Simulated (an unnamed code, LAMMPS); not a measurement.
# Amorphous Si (225 atoms): from LDA to hybrid functionals

Aim: see how levels and forces of amorphous Si (225 atoms) change from semilocal to hybrid functionals, and at what cost.

Calculated with the unnamed code; Kohn-Sham DFT, PBE, PAW (set soft_2), plane waves.

**What experiment says.** Si-Si coordination number quoted from the high-resolution X-ray diffraction study of Laaziri et al (as quoted in “Relationship between diffraction peak, network topology, and amorphous-forming ability in silicon and silica”, 2021, PMC8590056): number of Si about Si 3.9.

## Step 1: The starting structure

The cell holds 225 atoms: 225 Si. Cell: a = 16.453 Å, b = 16.453 Å, c = 16.453 Å, α = 90.0°, β = 90.0°, γ = 90.0°. 225 atoms (225 Si) placed at random at 2.36 g/cm³, melted at 2500 K for 10 ps at fixed volume with the EDIP (Justo, Bazant, Kaxiras, Bulatov and Yip, Phys. Rev. B 58, 2539 (1998)). Quenched from 2500 K to 100 K at 6 K/ps and fixed volume, held 5 ps.

What the set-up can't give: The quench rate of 6 K/ps is orders of magnitude faster than experiment, which tends to freeze in extra defects. The network of bonds at the start is that of the classical potential that made the cell, and needn't be the one that DFT or experiment would give. The Brillouin zone is sampled at Γ only, in a cell whose shortest periodic width is 16 Å.

## Step 2: The classical run that made the cell

A classical potential makes the cell.

This step: classical MD, EDIP (Justo, Bazant, Kaxiras, Bulatov and Yip, Phys. Rev. B 58, 2539 (1998)) (LAMMPS 22 Jul 2025 - Update 4).

Input file in.lmp:

```
# melt-quench of Si225
units metal
atom_style atomic
boundary p p p
region box block 0 16.4529 0 16.4529 0 16.4529
create_box 1 box
mass 1 28.0850   # Si
create_atoms 1 random 225 428918 NULL overlap 1.95 maxtry 2000
pair_style edip
pair_coeff * * Si.edip Si
neigh_modify delay 0 every 1 check yes
thermo_style custom step time temp pe press density
thermo_modify norm yes
timestep 0.001
thermo 100
min_style cg
minimize 1e-4 1e-4 200 2000
reset_timestep 0
velocity all create 2500 428919 mom yes dist gaussian
fix lim all nve/limit 0.05
fix lan all langevin 2500 2500 0.1 428920 zero yes
thermo 500
run 1000 post no
unfix lim
unfix lan
thermo 1666
fix md all nvt temp 2500 2500 0.1
run 10000 post no
unfix md
thermo 40000
fix md all nvt temp 2500 100 0.1
run 400000 post no
unfix md
thermo 2500
fix md all nvt temp 100 100 0.1
run 5000 post no
unfix md
write_dump all custom glass.dump id type xs ys zs modify sort id
```

The run is started by

```console
lmp -in in.lmp -log none -nocite
```

Numbers of over 12 decimals in the logs are rounded to 6 here.

Log:

```text
LAMMPS (22 Jul 2025 - Update 4)
Created orthogonal box = (0 0 0) to (16.4529 16.4529 16.4529)
Created 225 atoms
   Step          Time           Temp          PotEng         Press         Density
         0   0              0             -2.966984       108042.56      2.3560181
        51   0.051          0             -4.1051902      14327.025      2.3560181
Minimization stats:
  Stopping criterion = energy tolerance
  Energy initial, next-to-last, final =
     -2.96698399180341  -4.10486507179461  -4.10519024994344
  Force two-norm initial, final = 95.026246 3.4742982
  Iterations, force evaluations = 51 82
   Step          Time           Temp          PotEng         Press         Density
         0   0              2500          -4.1051902      31686.812      2.3560181
       500   0.5            2768.6352     -3.9008846      35515.016      2.3560181
      1000   1              2530.6547     -3.8771981      26052.644      2.3560181
   Step          Time           Temp          PotEng         Press         Density
      1000   1              2530.6547     -3.8771981      26052.644      2.3560181
      1666   1.666          2498.1893     -3.8748534      15397.777      2.3560181
      3332   3.332          2450.4014     -3.862511       36842.839      2.3560181
      4998   4.998          2564.6944     -3.8790128      16022.249      2.3560181
      6664   6.664          2391.1658     -3.8819622      29442.068      2.3560181
      8330   8.33           2593.4979     -3.85833        43978.864      2.3560181
      9996   9.996          2535.9604     -3.8669538      21173.726      2.3560181
[... 1 line left out ...]
   Step          Time           Temp          PotEng         Press         Density
[... 12 lines left out ...]
   Step          Time           Temp          PotEng         Press         Density
    411000   411            94.658345     -4.4142446      18972.345      2.3560181
    412500   412.5          105.16497     -4.4132642      17910.458      2.3560181
    415000   415            105.74556     -4.4151917      17785.19       2.3560181
    416000   416            96.47001      -4.4155322      18064.902      2.3560181
```

## Step 3: Plane-wave single point

This run is the reference for what follows, at a cutoff of 420 eV.

Input file input.yaml:

```yaml
crystal:
  lattice:
    - [16.4529, 0.0, 0.0]
    - [0.0, 16.4529, 0.0]
    - [0.0, 0.0, 16.4529]
  atoms:
    - { symbol: Si, position: [0.87436, 0.82352, 0.55896] }
    - { symbol: Si, position: [0.7696, 0.44154, 0.13051] }
    - { symbol: Si, position: [0.42342, 0.56587, 0.44574] }
    - { symbol: Si, position: [0.1762, 0.0414, 0.84921] }
    - { symbol: Si, position: [0.8892, 0.33927, 0.92512] }
    - { symbol: Si, position: [0.85439, 0.10179, 0.12131] }
    - { symbol: Si, position: [0.57556, 0.13812, 0.52783] }
    - { symbol: Si, position: [0.2545, 0.11808, 0.65393] }
    - { symbol: Si, position: [0.55959, 0.88686, 0.36738] }
    - { symbol: Si, position: [0.05958, 0.15876, 0.00941] }
    - { symbol: Si, position: [0.55627, 0.86243, 0.59601] }
    - { symbol: Si, position: [0.41998, 0.9586, 0.13128] }
    - { symbol: Si, position: [0.19538, 0.28531, 0.02038] }
    - { symbol: Si, position: [0.90226, 0.44752, 0.07217] }
    - { symbol: Si, position: [0.82071, 0.89872, 0.87352] }
    - { symbol: Si, position: [0.77383, 0.50821, 0.55227] }
    - { symbol: Si, position: [0.6786, 0.00026, 0.69747] }
    - { symbol: Si, position: [0.61279, 0.79842, 0.2058] }
    - { symbol: Si, position: [0.5416, 0.39548, 0.82749] }
    - { symbol: Si, position: [0.50605, 0.92918, 0.82677] }
    - { symbol: Si, position: [0.77938, 0.77947, 0.66274] }
    - { symbol: Si, position: [0.45174, 0.96669, 0.60073] }
    - { symbol: Si, position: [0.28151, 0.28889, 0.50677] }
    - { symbol: Si, position: [0.08748, 0.57466, 0.47812] }
    - { symbol: Si, position: [0.86869, 0.23901, 0.16473] }
    - { symbol: Si, position: [0.7051, 0.18971, 0.97729] }
    - { symbol: Si, position: [0.01334, 0.13026, 0.48748] }
    - { symbol: Si, position: [0.14217, 0.42714, 0.77043] }
    - { symbol: Si, position: [0.96692, 0.05735, 0.04435] }
    - { symbol: Si, position: [0.94556, 0.08428, 0.32325] }
    - { symbol: Si, position: [0.66533, 0.97817, 0.05223] }
    - { symbol: Si, position: [0.13895, 0.20652, 0.67441] }
    [... 187 atom lines left out ...]
    - { symbol: Si, position: [0.61898, 0.54899, 0.69373] }
    - { symbol: Si, position: [0.36561, 0.39933, 0.9761] }
    - { symbol: Si, position: [0.45182, 0.25165, 0.68955] }
    - { symbol: Si, position: [0.39045, 0.71302, 0.2101] }
    - { symbol: Si, position: [0.5541, 0.72379, 0.92397] }
    - { symbol: Si, position: [0.02433, 0.95705, 0.1378] }
kpoints:
  mp_grid: { grid: [1, 1, 1] }
hamiltonian:
  xc: pbe
scf:
  occupations: { method: fermi_dirac, width: 0.025 }
output:
  forces: true
  stress: true
  populations: true
  dos:
    method: { smearing: { sigma: 0.08 } }
    de: 0.1
    projected: { site_lists: { Si: [Si] } }
  eigenvalues: true
  write_density: true
  write_potential: true
  volumetric_format: npy
```

The run is started by

```console
dft run input.yaml --threads 8 --pin off --max-ram 15872MiB --backend cpu --events-out ev --progress --plain --runs-dir out
```

Log:

```text
Engine: dft, aarch64-unknown-linux-gnu
Pseudopotentials: kind: paw
Pseudopotential: Si, paw, valence charge 4, recommended cutoff 420 eV (normal), Si.paw
[... 5 lines on functional and potentials left out ...]
Crystal: 225 atoms, lattice volume = 4453.766 Å³
Basis set: ecut = 420 eV, 87079 PW (Γ), exchange–correlation on 240×240×240 points (8 copies of the dense FFT grid, shifted against one another)
Bands: 675, of which v1, the nominal top of the filled ones, is band 450 counted from 1 (449 counted from 0)
Symmetry: 1 space group operations
Space group: P1 (ITA 1), of the structure as read, at distance tolerance 1.6e-4 Å
k-points: 1
[... 3 lines on functional and potentials left out ...]
Initial density: superposition of atomic densities (neutral atoms: chi_scale 0, normalization atom), corrected by the library's trained network
Initial wavefunctions: pseudopotential atomic-orbital guess
Functional: x = pbe(κ = 0.804, μ = 0.219515), c = pbe(β = 0.066725)
SCF iter   1: F=—  HF=-142993.877357 eV  |F-HF|=—  |Δ(HF+E_count)|=         —  Δρ=3.23e-3  dr2=1.37e0  ethr=1.77e-3  ⟨swp⟩=6.0  Hψ=3138  notcnv=0  defer=107
preconditioner: auto → Resta (q_TF=auto, 2.090 Å⁻¹)  ε∞=5.8  [insulator: Δε(μ)=0.062 eV  Ē_g=7.581 eV  σ=0.025 eV  W_gap=0.55  n_scr=690 (ndim 8)  ℏωp=16.7 eV  f_vac=0.001  D(μ)=48.43/eV (n_scr^D=202)  ε∞_Penn≈5.8]
SCF iter   2: F=—  HF=-142993.744037 eV  |F-HF|=—  |Δ(HF+E_count)|=   1.33e-1  Δρ=1.72e-3  dr2=2.45e-1  ethr=1.52e-4  ⟨swp⟩=2.0  Hψ=778  notcnv=0  defer=174
preconditioner: auto → Kerker (q_TF=auto, 2.090 Å⁻¹)  [metal: Δε(μ)=0.053 eV  Ē_g=7.580 eV  σ=0.025 eV  W_gap=0.48  n_scr=690 (ndim 8)  ℏωp=16.7 eV  f_vac=0.001  D(μ)=54.74/eV (n_scr^D=250)]
SCF iter   3: F=—  HF=-142993.721456 eV  |F-HF|=—  |Δ(HF+E_count)|=   2.26e-2  Δρ=4.10e-4  dr2=3.11e-2  ethr=2.72e-5  ⟨swp⟩=2.0  Hψ=748  notcnv=0  defer=188
SCF iter   4: F=—  HF=-142993.723329 eV  |F-HF|=—  |Δ(HF+E_count)|=   1.87e-3  Δρ=9.94e-5  dr2=2.44e-3  ethr=3.46e-6  ⟨swp⟩=3.0  Hψ=927  notcnv=0  defer=188
SCF iter   5: F=—  HF=-142993.723605 eV  |F-HF|=—  |Δ(HF+E_count)|=   2.76e-4  Δρ=3.66e-5  dr2=5.82e-4  ethr=2.71e-7  ⟨swp⟩=3.0  Hψ=952  notcnv=0  defer=188
SCF iter   6: F=—  HF=-142993.723671 eV  |F-HF|=—  |Δ(HF+E_count)|=   6.54e-5  Δρ=1.24e-5  dr2=5.35e-5  ethr=6.46e-8  ⟨swp⟩=2.0  Hψ=700  notcnv=0  defer=188
SCF iter   7: F=—  HF=-142993.723897 eV  |F-HF|=—  |Δ(HF+E_count)|=   2.26e-4  Δρ=4.53e-6  dr2=5.95e-6  ethr=5.95e-9  ⟨swp⟩=2.0  Hψ=887  notcnv=0  defer=188
SCF iter   8: F=—  HF=-142993.723898 eV  |F-HF|=—  |Δ(HF+E_count)|=   1.24e-6  Δρ=1.65e-6  dr2=7.56e-7  ethr=6.61e-10  ⟨swp⟩=2.0  Hψ=709  notcnv=0  defer=188
SCF iter   9: F=—  HF=-142993.723898 eV  |F-HF|=—  |Δ(HF+E_count)|=   2.06e-7  Δρ=6.24e-7  dr2=1.12e-7  ethr=1.11e-11  ⟨swp⟩=20.0  Hψ=6359  notcnv=0
SCF iter  10: F=-142993.723898 eV  HF=-142993.723898 eV  |F-HF|=3.03e-9  |Δ(HF+E_count)|=   3.79e-8  Δρ=2.21e-7  dr2=1.36e-8  ethr=1.11e-11  ⟨swp⟩=8.0  Hψ=3479  notcnv=0
SCF 1 converged in 10 iterations: F = -142993.723898 eV  dr2 = 1.36e-8
  greatest PAW one-centre occupation: 0.692 electrons in one spin orbital (limit 2), on the Si atom at site 54 (counted from 0), in its partial waves of l = 0
SCF converged after 10 iterations
Free energy (F): -142993.723898 eV
Harris-Foulkes:  -142993.723898 eV  (|F-HF|=3.03e-9)
Internal energy: -142993.605637 eV  (E = F + TS)
E sigma→0 (E₀):  -142993.664768 eV
Entropy (-TS):   -0.118261 eV (-0.526 meV/atom)
Fermi energy:    6.562857 eV
--- Per-component energies (eV) ---
  E_band       = 1181.629094
  E_kinetic    = 9032.909982
  E_local      = -6857.847738  (includes V_loc(G=0)·N_el)
  E_nonlocal   = 5821.061669
  E_hartree    = 2106.634493
  E_xc         = -12406.963786
  E_vxc        = -10502.192791  (∫ρ·V_xc dr)
  E_paw        = -115342.080946  (= ΣΔE_a)
  E_vpaw       = -525.573073  (= ΣTr[D̂ρ^β])
  E_aug_tail   = 0.001441  (compensation charges beyond the density's cutoff)
  E_ewald      = -25347.320754
  E_smearing   = -0.118261  (= −TS)
  E_closure    = -0.000000  (closes the sum)
  Σ components = -142993.723898   (vs F -142993.723898, Δ=0.00e0)
--- Forces (eV/Å), atoms counted from 1 ---
  atom   1  Si    -0.03205573    -0.52763357    -0.05725823
  atom   2  Si     0.05148306    -0.32929656    -0.16980573
  atom   3  Si     0.04907089     0.37115067     0.27442002
  atom   4  Si    -0.39027427     0.22847170    -0.26534188
  atom   5  Si    -0.50609390    -0.46180259    -0.54117684
  atom   6  Si     0.07399503     0.36105781     0.01968369
  atom   7  Si     0.85980326    -0.37035932    -0.26221818
  atom   8  Si     0.03346602     0.78611935    -0.36853698
  atom   9  Si    -0.01173084     0.21148407     0.48725176
  atom  10  Si    -0.01762505     0.56755913    -0.33142828
  atom  11  Si     0.55962296     0.41021629    -0.13088634
  atom  12  Si     0.27773830    -0.88257836    -0.55617013
  atom  13  Si    -0.26555356     0.21330324     0.22437232
  atom  14  Si    -0.25267977    -0.10947720     0.55564027
[...]
atom 224  Si     0.18628595     0.04160485    -0.15580692
  atom 225  Si    -0.15317846    -0.15855387    -0.05929478
  max |Σ_I F_I| component: 6.26e-6 eV/Å
--- Stress (GPa, compression-positive) ---
        0.684618       0.681083      -0.977656
        0.681083       0.754590      -0.159401
       -0.977656      -0.159401       1.316187
  P = ⅓ Tr σ = 0.9185 GPa (9.185 kbar)
--- Band table (eV) ---
  k-point 0: bands = ["-5.9940", "-5.7587", "-5.6294", "-5.4941", [... 659 levels ...], "10.4527", "10.4654", "10.4667", "10.4855", "10.4948", "10.5074", "10.5290", "10.5408", "10.5468", "10.5751", "10.5772", "10.5913"]
--- Löwdin populations: 225 sites ---
  site symbol       q [e]
     0     Si      3.9809
     1     Si      3.9860
     2     Si      3.9208
[...]
224     Si      3.9218
  spilling = 0.012223 (of n_electrons = 900.000000)
```

It took 91 s on 8 threads of Arm Neoverse V2, shared host; peak memory 6.9 GiB; 12 min of CPU time.

In the SCF lines HF is the Harris–Foulkes energy and dr2 the Hartree energy of the density residual, in eV; the loop may stop once dr2 is under the threshold and the program's other checks hold. Hψ counts applications of the Hamiltonian.

Read from the output:

```
free energy                             : -142993.7239 eV
free energy per atom                    : -635.5277 eV/atom
SCF cycles                              : 10
pressure                                : 0.9185 GPa
r.m.s. force component                  : 0.3681 eV/Å
longest force                           : 1.81 eV/Å
Fermi energy                            : 6.563 eV
levels partly filled by over 2 per cent : 6
spilling of the projection              : 0.01222
```

The r.m.s. force component of 0.37 eV/Å and the pressure of 0.92 GPa set the scale for the differences below.

## Step 4: Functional r2SCAN (500 eV)

The meta-GGA r2SCAN uses the kinetic energy density as well as the density and its gradient. Besides, the cutoff goes from 420 to 500 eV.

This step: Kohn-Sham DFT, r2SCAN, PAW (set soft_2), plane waves (unnamed code).

Changes to input.yaml since step 3:

```diff
@@ -10,3 +10,3 @@
 hamiltonian:
-  xc: pbe
+  xc: r2scan
 scf:
@@ -22,4 +22 @@
   eigenvalues: true
-  write_density: true
-  write_potential: true
-  volumetric_format: npy
```

Log:

```text
[...]
Crystal: 225 atoms, lattice volume = 4453.766 Å³
Basis set: ecut = 500 eV, 112931 PW (Γ), exchange–correlation on 480×480×480 points (64 copies of the dense FFT grid, shifted against one another)
Bands: 675, of which v1, the nominal top of the filled ones, is band 450 counted from 1 (449 counted from 0)
Symmetry: 1 space group operations
[...]
k-points: 1
[...]
SCF iter   1: F=—  HF=-143713.372980 eV  |F-HF|=—  |Δ(HF+E_count)|=         —  Δρ=5.14e-3  dr2=2.09e0  dr2_τ=1.23e0  ethr=1.77e-3  ⟨swp⟩=6.0  Hψ=3152  notcnv=0  defer=112
[...]
SCF iter  14: F=—  HF=-143715.235879 eV  |F-HF|=—  |Δ(HF+E_count)|=   1.86e-8  Δρ=7.28e-7  dr2=1.33e-7  dr2_τ=3.72e-10  ethr=4.44e-11  ⟨swp⟩=2.0  Hψ=607  notcnv=0  defer=193
SCF iter  15: F=-143715.235879 eV  HF=-143715.235879 eV  |F-HF|=2.97e-8  |Δ(HF+E_count)|=   8.00e-9  Δρ=3.85e-7  dr2=4.30e-8  dr2_τ=9.16e-11  ethr=1.11e-11  ⟨swp⟩=14.0  Hψ=3941  notcnv=0
SCF 1 converged in 15 iterations: F = -143715.235879 eV  dr2 = 4.30e-8
[...]
SCF converged after 15 iterations
Free energy (F): -143715.235879 eV
[...]
Internal energy: -143715.134787 eV  (E = F + TS)
E sigma→0 (E₀):  -143715.185333 eV
Entropy (-TS):   -0.101092 eV (-0.449 meV/atom)
Fermi energy:    6.582223 eV
[...]
Σ components = -143715.235879   (vs F -143715.235879, Δ=0.00e0)
--- Forces (eV/Å), atoms counted from 1 ---
  atom   1  Si    -0.03137682    -0.69838897    -0.14819129
  atom   2  Si     0.00111163    -0.37952577    -0.30517081
  atom   3  Si     0.00378293     0.38637135     0.46008498
  atom   4  Si    -0.55732600     0.43272660    -0.31376004
[...]
atom 225  Si    -0.23717604    -0.20184003    -0.08183385
  max |Σ_I F_I| component: 1.60e-5 eV/Å
--- Stress (GPa, compression-positive) ---
       -0.404683       0.749108      -1.147039
        0.749108      -0.362032      -0.183191
       -1.147039      -0.183191       0.262571
  P = ⅓ Tr σ = -0.1680 GPa (-1.680 kbar)
--- Band table (eV) ---
[...]
--- Löwdin populations: 225 sites ---
  site symbol       q [e]
     0     Si      3.9839
     1     Si      3.9855
     2     Si      3.9185
[...]
224     Si      3.9152
  spilling = 0.012688 (of n_electrons = 900.000000)
```

The job ended after 2.7 min (8 threads; peak memory 12 GiB).

Forces differ from the reference by 79 meV/Å r.m.s., 22 % of their size; the pressure by -1.1 GPa. It took 2.7 min and 15 cycles; the reference's time can't be set against it, since the two runs asked for unlike analyses.

## Step 5: Functional LDA

LDA has no gradient correction and tends to overbind.

This step: Kohn-Sham DFT, LDA, PAW (set soft_2), plane waves (unnamed code).

Changes to input.yaml since step 4:

```diff
@@ -10,3 +10,3 @@
 hamiltonian:
-  xc: r2scan
+  xc: lda
 scf:
```

Log:

```text
[...]
Crystal: 225 atoms, lattice volume = 4453.766 Å³
Basis set: ecut = 420 eV, 87079 PW (Γ)
Bands: 675, of which v1, the nominal top of the filled ones, is band 450 counted from 1 (449 counted from 0)
Symmetry: 1 space group operations
[...]
k-points: 1
[...]
SCF iter   1: F=—  HF=-136885.808243 eV  |F-HF|=—  |Δ(HF+E_count)|=         —  Δρ=4.72e-3  dr2=1.65e0  ethr=1.77e-3  ⟨swp⟩=6.0  Hψ=3140  notcnv=0  defer=108
[...]
SCF iter   9: F=—  HF=-136885.488002 eV  |F-HF|=—  |Δ(HF+E_count)|=   1.42e-7  Δρ=8.84e-7  dr2=1.72e-7  ethr=2.15e-10  ⟨swp⟩=2.0  Hψ=905  notcnv=0  defer=188
SCF iter  10: F=-136885.488002 eV  HF=-136885.488002 eV  |F-HF|=2.81e-8  |Δ(HF+E_count)|=   7.25e-9  Δρ=3.32e-7  dr2=3.94e-8  ethr=1.11e-11  ⟨swp⟩=14.0  Hψ=4055  notcnv=0
SCF 1 converged in 10 iterations: F = -136885.488002 eV  dr2 = 3.94e-8
[...]
SCF converged after 10 iterations
Free energy (F): -136885.488002 eV
[...]
Internal energy: -136885.363332 eV  (E = F + TS)
E sigma→0 (E₀):  -136885.425667 eV
Entropy (-TS):   -0.124670 eV (-0.554 meV/atom)
Fermi energy:    6.345912 eV
[...]
Σ components = -136885.488002   (vs F -136885.488002, Δ=0.00e0)
--- Forces (eV/Å), atoms counted from 1 ---
  atom   1  Si    -0.02558698    -0.58886819    -0.08972479
  atom   2  Si    -0.00478951    -0.33465947    -0.21131328
  atom   3  Si     0.03049693     0.35361689     0.31657221
  atom   4  Si    -0.37908972     0.29715528    -0.25149869
[...]
atom 225  Si    -0.19488993    -0.17315614    -0.06248358
  max |Σ_I F_I| component: 1.39e-4 eV/Å
--- Stress (GPa, compression-positive) ---
       -2.635352       0.655570      -0.977957
        0.655570      -2.571544      -0.152330
       -0.977957      -0.152330      -2.039018
  P = ⅓ Tr σ = -2.4153 GPa (-24.153 kbar)
--- Band table (eV) ---
[...]
--- Löwdin populations: 225 sites ---
  site symbol       q [e]
     0     Si      3.9802
     1     Si      3.9860
     2     Si      3.9209
[...]
224     Si      3.9233
  spilling = 0.011955 (of n_electrons = 900.000000)
```

It took 77 s on 8 threads; peak memory 6.4 GiB.

Forces differ from the reference by 28 meV/Å r.m.s., 7.7 % of their size; the pressure by -3.3 GPa.

(Part 1 of 3 ends here.)

[Logs are printed without paths, hosts, clocks, repeated set-up lines and the standing remarks that a program may print on its own settings, such as how far it seeks lower states.]

[Hosts, paths, dates, database ids (printed as entryN), source tags and the programs' standing remarks are cut or masked in the printed files.]
